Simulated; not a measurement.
**BaH2 (Pnma): the dielectric response by several routes**

Aim: the electronic dielectric constant of BaH2 (Pnma) by perturbation theory, a sum over states and the RPA step of G0W0.

Method: linear response on LDA, plane waves, PAW.

This is a report of a sequence of runs, with most program output left out.

### 1. The structure

It takes space group Pnma (No. 62, orthorhombic). The conventional cell has a = 6.792 Å, b = 4.168 Å, c = 7.858 Å, α = 90.00°, β = 90.00°, γ = 90.00°. Nearest to Ba lie 9 H at 2.50 to 3.00 Å. Nearest to H lie 5 Ba at 2.68 to 3.00 Å. Nearest to H lie 4 Ba at 2.50 to 2.68 Å. Farther neighbours are not listed.

The cell and positions come from the Crystallography Open Database and are kept as given unless a step says otherwise. Spin-orbit coupling is left out unless a step names it.

### 2. Response to a homogeneous field

The response to a uniform field gives ε∞, a yardstick for the screening that GW builds on its mesh.

This step: dielectric response by perturbation theory, LDA, plane waves, PAW; PAW set soft_1.

Input file input.yaml:

```yaml
crystal:
  lattice:
    - [6.792, 0.0, 0.0]
    - [0.0, 4.168, 0.0]
    - [0.0, 0.0, 7.858]
  atoms:
    - { symbol: Ba, position: [0.26029, 0.25, 0.88863] }
    - { symbol: Ba, position: [0.23971, 0.75, 0.38863] }
    - { symbol: Ba, position: [0.76029, 0.25, 0.61137] }
    - { symbol: Ba, position: [0.73971, 0.75, 0.11137] }
    - { symbol: H, position: [0.043, 0.25, 0.174] }
    - { symbol: H, position: [0.457, 0.75, 0.674] }
    - { symbol: H, position: [0.543, 0.25, 0.326] }
    - { symbol: H, position: [0.957, 0.75, 0.826] }
    - { symbol: H, position: [0.646, 0.25, 0.9135] }
    - { symbol: H, position: [0.854, 0.75, 0.4135] }
    - { symbol: H, position: [0.146, 0.25, 0.5865] }
    - { symbol: H, position: [0.354, 0.75, 0.0865] }
kpoints:
  mp_grid: { grid: [4, 6, 4] }
hamiltonian:
  xc: lda
  pseudopotentials: { kind: paw, paw: { folder: soft_1 }, xc_functional: pbe }
scf:
  occupations: { method: fixed }
dielectric: {}
```

Command:

```console
$ dft run input.yaml --threads 3 --pin off --max-ram 92160MiB --backend cuda --events-out ev --progress --plain --runs-dir out --devices 1 --max-vram 13GiB
```

Elapsed: 46 s, on 1 × NVIDIA H100 80GB HBM3 (shared by 6 runs) with 3 threads of AMD EPYC 7R13 (Zen 3), shared host; peak memory 2.7 GiB; 62 s of CPU time.

This step gave:

```yaml
stated_error_of_eps_infinity: 0.016
```

One over ε∞ averages 0.22, near the quarter of exact exchange in PBE0.

High-frequency dielectric tensor:

```
4.51 0.00 0.00
0.00 4.30 0.00
0.00 0.00 4.70
```

Born effective charge (e), principal values of the symmetric part by kind of site:

```csv
atom,atoms with these values,low,middle,high,mean
Ba1,4,1.98,2.03,2.21,2.07
H5,4,-1.09,-1.08,-1.03,-1.07
H9,4,-1.11,-1.01,-0.90,-1.01
```

In full for H9:

```
-1.01  0.00 -0.02
 0.00 -0.90  0.00
-0.03  0.00 -1.11
```

### 3. Independent-particle spectrum

The independent-particle spectrum shows where the oscillator strength lies, before excitons and local fields.

This step: independent-particle optics on LDA, plane waves, PAW; PAW set soft_1.

Edit input.yaml of step 2 so:

```diff
@@ -25,2 +25,4 @@
   occupations: { method: fixed }
-dielectric: {}
+  n_extra_bands: 152
+output:
+  optics: { e_range: [0, 25], de: 0.1, sigma: 0.2 }
```

The job ended after 75 s (1 × NVIDIA H100 80GB HBM3 (shared by 6 runs) with 3 threads; peak memory 3.8 GiB).

Numbers from this step:

* ε∞ without local fields (xx, yy, zz): 4.769, 4.551, 4.945
* electrons in the f-sum (xx, yy, zz): 48.51, 48.49, 48.44
* bands in the explicit sum (the static value is completed to all bands): 176

The sum gives ε∞ = 4.77, 4.55 and 4.95 without local fields.

Independent particles, no local fields, Gaussian width 0.2 eV. The ε₂ by photon energy; read off at these points:

```csv
photon energy (eV),xx,yy,zz
2.50,0,0,0
3.00,0.166,0.115,0.225
3.50,3.49,2.34,6.38
3.70,5.61,3.43,7.03
4.00,7.36,4.23,6.93
4.20,8.02,4.84,6.96
4.50,7.02,5.67,6.35
4.90,5.70,7.97,5.93
5.00,5.30,7.89,5.59
5.50,5.25,6.16,4.07
6.00,3.74,4.31,2.87
6.50,3.78,3.88,3.70
7.00,3.01,3.20,3.86
7.50,2.50,2.73,3.56
8.00,2.35,2.36,3.71
8.50,2.10,1.88,2.67
9.00,1.90,1.70,2.15
9.50,1.59,1.59,1.74
10.00,1.34,1.39,1.37
10.50,1.21,1.09,1.14
11.00,0.883,0.926,1.15
11.50,0.570,0.505,0.600
12.00,0.684,0.499,0.611
12.50,0.636,0.537,0.544
13.00,0.534,0.417,0.376
13.50,0.488,0.366,0.355
14.00,2.12,1.48,1.32
14.40,3.41,3.42,2.69
14.50,3.39,3.53,2.83
15.00,2.65,2.70,2.56
15.50,2.32,2.69,2.16
16.00,1.94,1.87,1.43
16.50,1.81,1.81,1.41
17.00,1.69,1.86,1.52
17.50,1.70,1.73,1.69
18.00,1.72,1.95,2.01
18.50,1.77,2.02,2.22
19.00,1.57,1.59,1.84
19.50,1.25,1.30,1.34
20.00,1.02,1.11,1.06
20.50,0.966,1.05,1.05
21.00,0.868,0.925,0.715
21.50,0.743,0.701,0.621
22.00,0.434,0.445,0.530
22.50,0.289,0.267,0.269
23.00,0.382,0.267,0.317
23.50,0.318,0.221,0.289
24.00,0.169,0.172,0.170
24.50,0.152,0.144,0.155
25.00,0.172,0.149,0.152
```

The loss function has structure finer than the step of the table below, so its rows give means over 1 eV, whole bins alone (the curve runs from 0 to 25 eV). Peaks (eV: height): xx 11.1: 0.884, 22.4: 3.56, 23.9: 4.68; yy 11.2: 0.895, 23.4: 4.17; zz 11.4: 1.22, 22.6: 3.77, 23.9: 4.31.

Independent particles, no local fields, Gaussian width 0.2 eV. Loss function against photon energy; means over each step:

```csv
photon energy (eV),xx,yy,zz
2,0,0,0
3,0.00827,0.00790,0.0120
4,0.0737,0.0592,0.0916
5,0.158,0.108,0.170
6,0.236,0.224,0.251
7,0.335,0.306,0.239
8,0.416,0.437,0.289
9,0.514,0.563,0.461
10,0.671,0.702,0.727
11,0.763,0.807,0.922
12,0.357,0.347,0.633
13,0.175,0.150,0.229
14,0.142,0.110,0.137
15,0.334,0.299,0.340
16,0.494,0.490,0.592
17,0.557,0.510,0.513
18,0.562,0.502,0.447
19,0.639,0.605,0.528
20,0.908,0.843,0.834
21,1.08,0.967,1.14
22,1.95,1.65,1.85
23,2.80,3.83,3.25
24,3.55,3.38,3.30
```

Independent particles, no local fields, Gaussian width 0.2 eV. ε₁ against photon energy:

| photon energy (eV) | xx | yy | zz |
| --- | --- | --- | --- |
| 0 | 4.76 | 4.55 | 4.94 |
| 1 | 4.91 | 4.67 | 5.10 |
| 2 | 5.47 | 5.13 | 5.74 |
| 3 | 7.69 | 6.80 | 8.69 |
| 4 | 6.98 | 7.17 | 5.33 |
| 5 | 1.68 | 3.44 | 1.45 |
| 6 | 0.990 | 0.363 | 1.71 |
| 7 | 0.317 | 0.0933 | 1.23 |
| 8 | 0.422 | 0.0646 | -0.125 |
| 9 | 0.267 | 0.318 | -0.182 |
| 10 | 0.380 | 0.254 | -0.0144 |
| 11 | 0.488 | 0.510 | 0.292 |
| 12 | 1.22 | 1.18 | 0.848 |
| 13 | 1.62 | 1.66 | 1.30 |
| 14 | 3.41 | 3.66 | 3.04 |
| 15 | 1.04 | 1.29 | 1.19 |
| 16 | 0.374 | 0.229 | 0.364 |
| 17 | 0.481 | 0.521 | 0.820 |
| 18 | 0.312 | 0.480 | 0.760 |
| 19 | -0.256 | -0.345 | -0.444 |
| 20 | -0.258 | -0.261 | -0.321 |
| 21 | -0.244 | -0.434 | -0.420 |
| 22 | -0.326 | -0.273 | -0.261 |
| 23 | 0.0681 | 0.0106 | 0.0746 |
| 24 | 0.0981 | 0.121 | 0.108 |
| 25 | 0.276 | 0.268 | 0.263 |

### 4. RPA screening from the G0W0 run

G0W0 replaces the xc potential by the self-energy, built once from these orbitals. Only a window of levels is corrected, while the sums run over the empty bands that the input names. This step takes PAW set soft_1 files.

This step: G0W0 on LDA, plane waves, PAW; PAW set soft_1.

Edit input.yaml of step 3 so:

```diff
@@ -19,3 +19,3 @@
 kpoints:
-  mp_grid: { grid: [4, 6, 4] }
+  mp_grid: { grid: [2, 4, 2] }
 hamiltonian:
@@ -25,4 +25,7 @@
   occupations: { method: fixed }
-  n_extra_bands: 152
-output:
-  optics: { e_range: [0, 25], de: 0.1, sigma: 0.2 }
+gw:
+  n_empty_bands: 1022
+  ecut_chi: 160.0
+  qp_bands: [v4, c4]
+  qp_kpoints: band_edges
+  screening: { model: contour_deformation }
```

Elapsed: 51 s, on 1 × NVIDIA H100 80GB HBM3 (shared by 6 runs) with 3 threads; peak memory 3.8 GiB; 86 s of CPU time.

This step gave:

```
bands summed                                 : 1046
RPA ε∞ on this mesh (eigenvalues)            : 3.987, 4.322, 4.439
plane waves in the screening matrix          : 1019
G0W0 gap on the mesh                         : 4.579 eV
k of the valence top                         : 0, 0, 0
k of the conduction bottom                   : -0.5, 0.25, 0
starting gap on the mesh                     : 2.797 eV
least direct G0W0 gap on the computed points : 5.043 eV
```

The gap on the mesh goes from 2.80 eV to 4.58 eV, a correction of +1.78 eV. Between the two edge states, bare exchange in place of the xc potential would open the gap by 7.55 eV, and correlation takes back 5.77 eV.

Mean over the mesh in bins of 0.25 1/Å. Static inverse dielectric function, diagonal against length of q+G:

```
length of q+G (Å⁻¹)  static inverse dielectric function, diagonal
               0.53                                         0.293
               0.77                                         0.347
               0.99                                         0.406
               1.25                                         0.479
               1.50                                         0.544
               1.74                                         0.604
               1.99                                         0.660
               2.25                                         0.713
               2.49                                         0.761
               2.76                                         0.808
               3.01                                         0.844
               3.26                                         0.873
               3.50                                         0.894
               3.75                                         0.913
               4.01                                         0.928
               4.26                                         0.940
               4.50                                         0.950
               4.75                                         0.958
               5.00                                         0.966
               5.25                                         0.972
               5.50                                         0.977
               5.75                                         0.982
               6.01                                         0.986
               6.25                                         0.989
               6.43                                         0.991
```

### 5. The values together

Times are wall times on 1 × NVIDIA H100 80GB HBM3 (shared by 6 runs) with 3 threads of AMD EPYC 7R13 (Zen 3), shared host, good to a factor of about two.

```csv
method,mesh,"ε∞, low",middle,high,mean,time
perturbation theory (local fields and xc kernel),4×6×4 (response on 96 points),4.30,4.51,4.70,4.50,46 s
sum over states (no local fields),4×6×4,4.55,4.77,4.95,4.75,75 s
"RPA with local fields, on the GW mesh",2×4×2,3.99,4.32,4.44,4.25,51 s
```

### 6. What came out

```yaml
perturbation_theory_local_fields_and_xc_kernel: 4.30, 4.51, 4.70
sum_over_states_no_local_fields: 4.55, 4.77, 4.95
rpa_with_local_fields_on_the_gw_mesh: 3.99, 4.32, 4.44
```

**Reading.** Mean Born effective charge: Ba1 2.07, H5 -1.07, H9 -1.01 e. The most distinct maxima of the ε₂ (xx) lie at 4.2 and 14.4 eV, the highest at 4.2 eV. Distinct peaks of the loss function (xx) stand at 11.1, 22.4 and 23.9 eV; the one at 23.9 eV is strongest. The sum without local fields gives 4.75 in the mean against 4.50 by perturbation theory; local fields lower ε∞ and the xc kernel gives part of it back, though the sum also carries the error of its own mesh. The RPA values on the 2×4×2 mesh average 0.94 times those of perturbation theory (means 4.25 and 4.50). Without the xc kernel RPA should lie a little lower, as the mean does. LDA usually puts the gap too low, which tends to raise ε∞. Ions are clamped, so the lattice part of the static constant is not in these numbers.

[Paths, hosts, dates, memory and timing lines, banners, echoed tables and standing remarks are left out of the program output.]

[Logs are printed without paths, hosts, clocks, repeated set-up lines and the standing remarks that a program may print on its own settings, such as how far it seeks lower states.]

[Runs of the session that timed out or met a known fault of the program may be left out.]

[Cells called generated may have been cut or substituted from an entry of the Crystallography Open Database or the Materials Project.]

[Hosts, paths, dates, database ids (printed as entryN), source tags and the programs' standing remarks are cut or masked in the printed files.]
